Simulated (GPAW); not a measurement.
The Cl K edge of atom 2 in KClO3 (R3m), with 3 O at 1.51 Å (pyramidal, site symmetry 3m), was computed in 2 ways: full core hole (charged cell) and no core hole. Program and functional: GPAW, LDA, Gaussian full width 0.9 eV up to 4 eV, rising linearly to 3.5 eV at 25 eV; cells of 5 and 20 atoms (the run without a hole in the smaller).

Each run is counted from its own lowest empty level or Fermi level and scaled to a mean of 1 over its first 20 eV.

```tsv
E (eV)	run 1	run 2
-2.0	0.00	0.00
-1.0	0.26	0.02
0.0	11.86	2.60
1.0	3.06	4.60
2.0	0.01	2.32
3.0	0.03	0.29
4.0	0.31	0.56
5.0	0.23	0.63
6.0	0.27	0.21
7.0	0.48	0.29
8.0	0.44	0.41
9.0	0.36	0.88
10.0	0.55	1.05
11.0	1.06	0.99
12.0	1.69	0.89
13.0	1.43	0.75
14.0	0.99	0.63
15.0	0.76	0.54
16.0	0.70	0.56
17.0	0.66	0.66
18.0	0.61	0.74
19.0	0.56	0.74
20.0	0.51	0.65
21.0	0.44	0.56
22.0	0.39	0.49
23.0	0.37	0.44
24.0	0.38	0.40
25.0	0.40	0.37
26.0	0.43	0.36
27.0	0.46	0.36
28.0	0.48	0.36
29.0	0.48	0.36
30.0	0.49	0.38
31.0	0.50	0.42
```

Question: Which run is which?

Run 1: full core hole (charged cell) (area from −2 to 6 eV 14.8, main maxima 0.1 eV (12.20) and 12.2 eV (1.71)). Run 2: no core hole (area from −2 to 6 eV 11.2, main maxima 0.6 eV (4.95), 4.7 eV (0.72), 9.7 eV (1.07) and 18.4 eV (0.75)). With each curve scaled to its own mean, the area from −2 to 6 eV with the hole is 14.8 against 11.2, and the centre of weight from −1 to 20 eV moves by -1.1 eV: the hole pulls the absorber's empty states down.

Measured cost of this study's runs, whether or not they are used above (GPAW, LDA, KClO3), all on 4 MPI ranks of Arm Neoverse V2, shared host:

| run | atoms | k-mesh | cutoff | spectrum's k-mesh | empty bands | core hole | wall time |
| --- | --- | --- | --- | --- | --- | --- | --- |
| SCF | 5 | 6×6×6 | 500 eV | – | – | – | 13 s |
| core-level spectrum | 5 | 6×6×6 | 500 eV | 5×5×5 | 56 | – | 34 s |
| SCF | 20 | 3×3×3 | 500 eV | – | – | – | 50 s |
| core-level spectrum | 20 | 3×3×3 | 500 eV | 3×3×3 | 214 | FCH | 5.3 min |
| SCF (altered settings) | 20 | 3×3×3 | 120 eV | – | – | – | 12 s |
| core-level spectrum (altered settings) | 20 | 3×3×3 | 120 eV | 2×2×2 | 214 | FCH | 45 s |

[Banner, clock and machine lines of the logs are left out without a mark of their own.]

[Logs are printed without paths, hosts, clocks, repeated set-up lines and the standing remarks that a program may print on its own settings, such as how far it seeks lower states.]

[Hosts, paths, dates, database ids (printed as entryN), source tags and the programs' standing remarks are cut or masked in the printed files.]

[Lists of maxima count a maximum above −3 eV only where it reaches 4 % of the highest in the window and stands out from its surroundings by 2 % of it (1.5 % where it reaches 55 %); shoulders and weaker maxima are passed over, and of the rest the first, up to two pre-edge ones and the few strongest are named.]
